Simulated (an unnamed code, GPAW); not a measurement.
## Second-order optical response of SbP (model structure)

Wanted: χ(2) of SbP (model structure) below and across the gap. The cell was made here by substitution or stacking, whether or not such a phase is known. The cell is first relaxed with the unnamed code.

Calculated with GPAW 26.7.0; DFT, LDA, plane-wave PAW (GPAW data sets), scalar-relativistic, independent-particle second-harmonic generation.

Report form: the programs' logs are mostly left out.

## Step 1: The starting structure

The cell holds 2 atoms: 1 Sb and 1 P. Cell: a = 3.895 Å, b = 3.895 Å, c = 26.468 Å, α = 90.0°, β = 90.0°, γ = 60.0°. All As replaced by P in a single layer of SbAs. Vacuum lies along c. The height across the vacuum is the one that the program set for its solve, not the one typed.

## Step 2: Relaxation

Spectra hang on bond lengths, so the cell is first brought to its minimum.

This step: DFT, LDA, plane-wave PAW, default files, scalar-relativistic, relaxation (unnamed code).

input.yaml reads:

```yaml
crystal:
  lattice:
    - [3.8952475279, 0.0, 0.0]
    - [1.9476237639, 3.3733833132, 0.0]
    - [0.0, 0.0, 17.39222307]
  atoms:
    - { symbol: Sb, position: [0.6666666667, 0.6666666667, 0.53834886] }
    - { symbol: P, position: [0.0, 0.0, 0.46165114] }
  periodic: [true, true, false]
kpoints:
  mp_grid: { grid: [7, 7, 1] }
scf:
  occupations: { method: fermi_dirac, width: 0.05 }
hamiltonian:
  xc: lda
output:
  forces: true
  stress: true
relax:
  f_tol: 0.02
  max_steps: 50
  cell: {}
```

Started as:

```
$ dft run input.yaml --threads 1 --pin off --max-ram 4096MiB --backend cpu --events-out ev --progress --plain --runs-dir out
```

Elapsed: 16 s, on 1 thread of Arm Neoverse V2, shared host; peak memory 0.39 GiB.

With the open boundary the program solves in a cell lengthened to 26.5 Å along the normal; volumes below are of that cell.

The steps of the relaxation:

| step | energy less that of the first step (eV) | largest force component (eV/Å) | volume (Å³) |
| --- | --- | --- | --- |
| 1 | 0.0000 | 0.1725 | 347.79 |
| 2 | -0.1127 | 1.1346 | 315.03 |
| 3 | -0.1820 | 0.1656 | 307.28 |
| 4 | -0.1838 | 0.0181 | 304.49 |
| 5 | -0.1838 | 0.0006 | 305.05 |
| 6* | -0.1825 | 0.0015 | 305.05 |

Relaxation steps marked * repeat the geometry before them on a plane-wave basis chosen anew for their cell, so energy and pressure can jump there.

The run keeps the 6 symmetry operations that it works with, so distortions that break them were not tested.

| cell as run | before | after | change |
| --- | --- | --- | --- |
| a (Å) | 3.895 | 3.648 | -6.3 % |
| b (Å) | 3.895 | 3.648 | -6.3 % |

The atoms that moved most (Å, along periodic axes as changes of fractional coordinates times the final cell, across vacuum about the mean position):

| atom | dx | dy | dz | length |
| --- | --- | --- | --- | --- |
| Sb1 | 0.000 | 0.000 | 0.047 | 0.047 |
| P2 | 0.000 | 0.000 | -0.047 | 0.047 |

The relaxed structure:

```xyz
2
Lattice="3.6481 0.0000 0.0000 1.8240 3.1593 0.0000 0.0000 0.0000 26.4679" Properties=species:S:1:pos:R:3
Sb    3.6481    2.1062    9.4103
P     0.0000    0.0000    7.9819
```

The relaxation ends with a largest force component of 0.0015 eV/Å.

## Step 3: Ground state

The self-consistent density comes first; it also tells whether there is a gap, which decides the occupations and the need for a Drude term.

This step: DFT, LDA, plane-wave PAW (GPAW data sets), scalar-relativistic, ground state (GPAW 26.7.0).

The cell differs from the one that the last finished run ended in (c 26.468 → 17.392 Å).

gs.py reads:

```python
from ase import Atoms
from ase.dft.bandgap import bandgap
from gpaw import GPAW, PW, FermiDirac

atoms = Atoms(['Sb', 'P'],
              cell=[[3.648050726748, -0.000000000029, 0.000000000000],
                    [1.824025363399, 3.159304603644, 0.000000000000],
                    [0.000000000000, 0.000000000000, 17.392223070000]],
              scaled_positions=[[0.666666666667, 0.666666666667, 0.541063592300],
                                [0.000000000000, 1.000000000000, 0.458936407700]],
              pbc=[True, True, False])
atoms.calc = GPAW(mode=PW(500), xc='LDA', kpts={'size': (7, 7, 1), 'gamma': True},
                  occupations=FermiDirac(0.05), maxiter=150, txt='gs.txt')
print('energy (eV)', atoms.get_potential_energy())
print('Fermi level (eV)', atoms.calc.get_fermi_level())
print('valence electrons', atoms.calc.get_number_of_electrons())
print('gap (eV)', bandgap(atoms.calc, output=None)[0])
print('direct gap (eV)', bandgap(atoms.calc, direct=True, output=None)[0])
atoms.calc.write('gs.gpw')
```

Started as:

```
$ OMP_NUM_THREADS=1 python gs.py
```

This step gave:

- energy: -10.56 eV
- Fermi energy: -2.144 eV
- gap on the k-mesh: 1.641 eV
- direct gap on the mesh: 2.017 eV
- electrons: 20

There is a gap, 1.64 eV on this mesh (points off the mesh can give less).

## Step 4: Momentum matrix elements

First the matrix elements, on the mesh without point-group folding.

This step: DFT, LDA, plane-wave PAW (GPAW data sets), scalar-relativistic, bands at fixed density, momentum matrix elements (GPAW 26.7.0).

nlo.py reads:

```python
from ase.dft.bandgap import bandgap
from gpaw import GPAW, FermiDirac
from gpaw.nlopt.matrixel import make_nlodata

calc = GPAW('gs.gpw').fixed_density(kpts={'size': (18, 18, 1), 'gamma': True}, nbands=26, convergence={'bands': 20},
                                    occupations=FermiDirac(0.001), symmetry={'point_group': False, 'time_reversal': True}, txt='nlo.txt')
print('gap (eV)', bandgap(calc, output=None)[0])
print('direct gap (eV)', bandgap(calc, direct=True, output=None)[0])
print('top band over the Fermi level (eV)', min(calc.get_eigenvalues(kpt=k)[19] for k in range(len(calc.get_ibz_k_points()))) - calc.get_fermi_level())
calc.write('nlo.gpw', mode='all')
make_nlodata('nlo.gpw', ni=0, nf=20).write('mml.npz')
```

Started as:

```
$ OMP_NUM_THREADS=1 python nlo.py
```

Read-outs, printed or worked out from the files:

| Property | Result |
| --- | --- |
| direct gap on the mesh | 2.029 eV |

## Step 5: Second-harmonic generation

χ(2) couples two photons to one and vanishes in a crystal with a centre of inversion.

This step: DFT, LDA, plane-wave PAW (GPAW data sets), scalar-relativistic, independent-particle second-harmonic generation (GPAW 26.7.0).

shg.py reads:

```python
import numpy as np
from gpaw.mpi import world
from gpaw.nlopt.basic import NLOData
from gpaw.nlopt.shg import get_shg

nlodata = NLOData.load('mml.npz', comm=world)
w = np.linspace(0.05, 6, 121)
for pol in ['xxy', 'xxz', 'zxx', 'zzz']:
    x = get_shg(nlodata, freqs=w, eta=0.1, pol=pol, eshift=1.0, gauge='lg', out_name=f'shg_{pol}.npy')
    np.savetxt(f'shg_{pol}.txt', np.c_[w, x[1].real * 1e12, x[1].imag * 1e12], fmt='%.5g', header='eV, Re and Im chi(2) in pm/V')
```

Started as:

```
$ OMP_NUM_THREADS=1 python shg.py
```

Numbers from this step:

| Item | Value |
| --- | --- |
| largest chi(2) component at low energy | 38.24 nm pm/V |
| largest chi(2) at a resonance | 574.7 nm pm/V |

|χ(2)(−2ω;ω,ω)| against pump photon energy; values in nm pm/V:

| pump photon energy (eV) | xxy | xxz | zxx | zzz |
| --- | --- | --- | --- | --- |
| 0.25 | 39.2 | 26.3 | 21.4 | 6.98 |
| 0.50 | 42.6 | 27.9 | 22.8 | 7.09 |
| 0.75 | 49.2 | 31.0 | 25.6 | 7.26 |
| 1.00 | 61.7 | 36.6 | 30.7 | 7.43 |
| 1.25 | 87.6 | 47.6 | 40.5 | 7.39 |
| 1.50 | 151 | 71.8 | 61.0 | 7.82 |
| 1.75 | 226 | 91.0 | 81.0 | 14.2 |
| 2.00 | 428 | 138 | 146 | 16.8 |
| 2.25 | 568 | 120 | 206 | 25.8 |
| 2.50 | 364 | 76.5 | 145 | 36.9 |
| 2.75 | 219 | 82.5 | 85.1 | 48.7 |
| 3.00 | 275 | 65.5 | 88.4 | 65.5 |
| 3.25 | 153 | 46.5 | 101 | 86.6 |
| 3.50 | 109 | 35.3 | 202 | 98.1 |
| 3.75 | 102 | 46.0 | 193 | 47.8 |
| 4.00 | 93.7 | 47.0 | 98.8 | 94.9 |
| 4.25 | 93.2 | 50.8 | 115 | 58.7 |
| 4.50 | 59.9 | 30.8 | 139 | 37.6 |
| 4.75 | 42.8 | 25.9 | 153 | 22.7 |
| 5.00 | 54.3 | 37.9 | 128 | 24.7 |
| 5.25 | 48.9 | 44.9 | 79.0 | 29.5 |
| 5.50 | 26.4 | 24.5 | 7.21 | 45.9 |
| 5.75 | 24.7 | 16.1 | 42.4 | 42.7 |
| 6.00 | 18.2 | 13.4 | 19.2 | 21.9 |

## Step 6: Shift current

Without inversion, absorption moves charge within the cell, which gives a direct current under uniform light.

This step: DFT, LDA, plane-wave PAW (GPAW data sets), scalar-relativistic, independent-particle shift current (GPAW 26.7.0).

shift.py reads:

```python
import numpy as np
from ase.units import Ha
from gpaw.mpi import world
from gpaw.nlopt.basic import NLOData
from gpaw.nlopt.shift import get_shift

nlodata = NLOData.load('mml.npz', comm=world)
w = np.linspace(0.0, 8, 121)
for pol in ['xxy', 'xxz', 'zxx', 'zzz']:
    x = get_shift(nlodata, freqs=w, eta=0.1, pol=pol, eshift=1.0 / Ha, Etol=0.01, out_name=f'shift_{pol}.npy')
    np.savetxt(f'shift_{pol}.txt', np.c_[w, x[1].real * 1e6], fmt='%.5g', header='eV, sigma in uA/V^2')
```

Started as:

```
$ OMP_NUM_THREADS=1 python shift.py
```

Numbers from this step:

| Item | Value |
| --- | --- |
| largest shift conductivity in size | 61.34 nm uA/V² |

Table of shift-current conductivity by photon energy; values in nm uA/V²:

| photon energy (eV) | xxy | xxz | zxx | zzz |
| --- | --- | --- | --- | --- |
| 0.00 | 0 | 0 | 0 | 0 |
| 0.25 | -0.0325 | 0.0115 | 0.00609 | 0.00237 |
| 0.50 | -0.0664 | 0.0235 | 0.0124 | 0.00475 |
| 0.75 | -0.103 | 0.0364 | 0.0194 | 0.00715 |
| 1.00 | -0.145 | 0.0508 | 0.0272 | 0.00957 |
| 1.25 | -0.195 | 0.0677 | 0.0366 | 0.0120 |
| 1.50 | -0.256 | 0.0882 | 0.0481 | 0.0144 |
| 1.75 | -0.336 | 0.114 | 0.0632 | 0.0166 |
| 2.00 | -0.443 | 0.149 | 0.0839 | 0.0184 |
| 2.25 | -0.601 | 0.201 | 0.115 | 0.0190 |
| 2.50 | -0.854 | 0.286 | 0.167 | 0.0160 |
| 2.75 | -1.35 | 0.472 | 0.283 | -0.00198 |
| 3.00 | -3.09 | 1.35 | 0.807 | -0.150 |
| 3.25 | -7.30 | 2.35 | 1.69 | -0.296 |
| 3.50 | -11.2 | 3.88 | 2.40 | -0.327 |
| 3.75 | -25.8 | 4.75 | 4.59 | -0.228 |
| 4.00 | -50.1 | 12.1 | 8.17 | -0.397 |
| 4.25 | -60.5 | 15.0 | 7.93 | -0.613 |
| 4.50 | -45.1 | 15.7 | 7.24 | -0.683 |
| 4.75 | -29.5 | 8.20 | 3.81 | -0.163 |
| 5.00 | -29.1 | 10.5 | 3.73 | 0.0981 |
| 5.25 | -11.2 | 9.89 | 3.83 | 1.22 |
| 5.50 | -5.66 | 6.17 | 2.86 | 1.67 |
| 5.75 | -6.00 | 8.01 | 3.31 | 1.71 |
| 6.00 | -9.18 | 6.86 | 4.33 | 2.24 |
| 6.25 | -11.2 | 10.3 | 4.17 | 2.64 |
| 6.50 | -10.7 | 7.15 | 3.65 | 9.30 |
| 6.75 | -9.55 | 9.61 | 2.37 | 13.3 |
| 7.00 | -6.70 | 12.8 | 3.14 | 16.6 |
| 7.25 | -4.02 | 11.5 | 2.09 | 15.3 |
| 7.50 | -3.59 | 6.84 | 2.22 | 9.39 |
| 7.75 | -0.614 | 7.19 | 0.971 | 7.76 |
| 8.00 | -1.23 | 5.58 | 1.33 | 7.70 |

## Step 7: Scissors in SHG of 2 eV

The gap is opened by hand; the transitions move up and the static response falls.

This step: DFT, LDA, plane-wave PAW (GPAW data sets), scalar-relativistic, independent-particle second-harmonic generation (GPAW 26.7.0).

shg.py reads:

```python
import numpy as np
from gpaw.mpi import world
from gpaw.nlopt.basic import NLOData
from gpaw.nlopt.shg import get_shg

nlodata = NLOData.load('mml.npz', comm=world)
w = np.linspace(0.05, 6, 121)
for pol in ['xxy', 'xxz']:
    x = get_shg(nlodata, freqs=w, eta=0.1, pol=pol, eshift=2.0, gauge='lg', out_name=f'shg_{pol}.npy')
    np.savetxt(f'shg_{pol}.txt', np.c_[w, x[1].real * 1e12, x[1].imag * 1e12], fmt='%.5g', header='eV, Re and Im chi(2) in pm/V')
```

Started as:

```
$ OMP_NUM_THREADS=1 python shg.py
```

Read-outs, printed or worked out from the files:

| Property | Result |
| --- | --- |
| largest chi(2) component at low energy | 22.63 nm pm/V |
| largest chi(2) at a resonance | 429.4 nm pm/V |

|χ(2)(−2ω;ω,ω)| against pump photon energy; values in nm pm/V:

| pump photon energy (eV) | xxy | xxz |
| --- | --- | --- |
| 0.2 | 22.9 | 16.6 |
| 0.4 | 23.6 | 17.0 |
| 0.6 | 24.9 | 17.7 |
| 0.8 | 27.0 | 18.8 |
| 1.0 | 30.0 | 20.3 |
| 1.2 | 34.6 | 22.5 |
| 1.4 | 41.5 | 25.8 |
| 1.6 | 52.8 | 30.9 |
| 1.8 | 73.6 | 39.8 |
| 2.0 | 116 | 56.3 |
| 2.2 | 161 | 69.8 |
| 2.4 | 260 | 98.8 |
| 2.6 | 370 | 107 |
| 2.8 | 421 | 86.5 |
| 3.0 | 258 | 60.6 |
| 3.2 | 175 | 60.0 |
| 3.4 | 174 | 53.6 |
| 3.6 | 155 | 44.1 |
| 3.8 | 125 | 38.5 |
| 4.0 | 87.9 | 39.0 |
| 4.2 | 69.4 | 50.9 |
| 4.4 | 51.5 | 36.0 |
| 4.6 | 37.9 | 54.0 |
| 4.8 | 37.5 | 56.6 |
| 5.0 | 27.9 | 43.7 |
| 5.2 | 72.9 | 33.5 |
| 5.4 | 45.3 | 26.2 |
| 5.6 | 31.0 | 12.1 |
| 5.8 | 66.3 | 27.0 |
| 6.0 | 59.4 | 31.5 |

The low-energy χ(2) xxy goes from 38.2 to 22.6 nm pm/V.

## Step 8: Outcome

```yaml
largest_chi_2_component_at_low_energy_second_harmonic_generation_xxy_scissors_1_ev: 38.2 nm pm/V
largest_shift_conductivity_in_size_shift_current_scissors_1_ev: 61.3 nm uA/V²
largest_chi_2_component_at_low_energy_scissors_in_shg_of_2_ev_xxy: 22.6 nm pm/V
```

**Reading.** χ(2) at low energy, read on the largest component that both runs hold, moves in “scissors in SHG of 2 eV” (-41 %). The largest component at low energy is 38.2 nm pm/V with a scissors shift of 1 eV; the highest resonance of the components run reaches 575 nm pm/V on the program's fine grid, a height that hangs on mesh and broadening. Heights and fine structure depend on the k-mesh and the broadening typed. These are independent-particle sums without local fields or excitons; the scissors shift is typed, and χ(2) falls as the gap grows. The scripts print values over the cell's volume; the tables give them times the cell height, 1.74 nm. Spin-orbit coupling is left out although heavy atoms are present.

[Machine, clock and banner lines and Python warnings are left out of the logs.]

[Logs are printed without paths, hosts, clocks, repeated set-up lines and the standing remarks that a program may print on its own settings, such as how far it seeks lower states.]

[Hosts, paths, dates, database ids (printed as entryN), source tags and the programs' standing remarks are cut or masked in the printed files.]
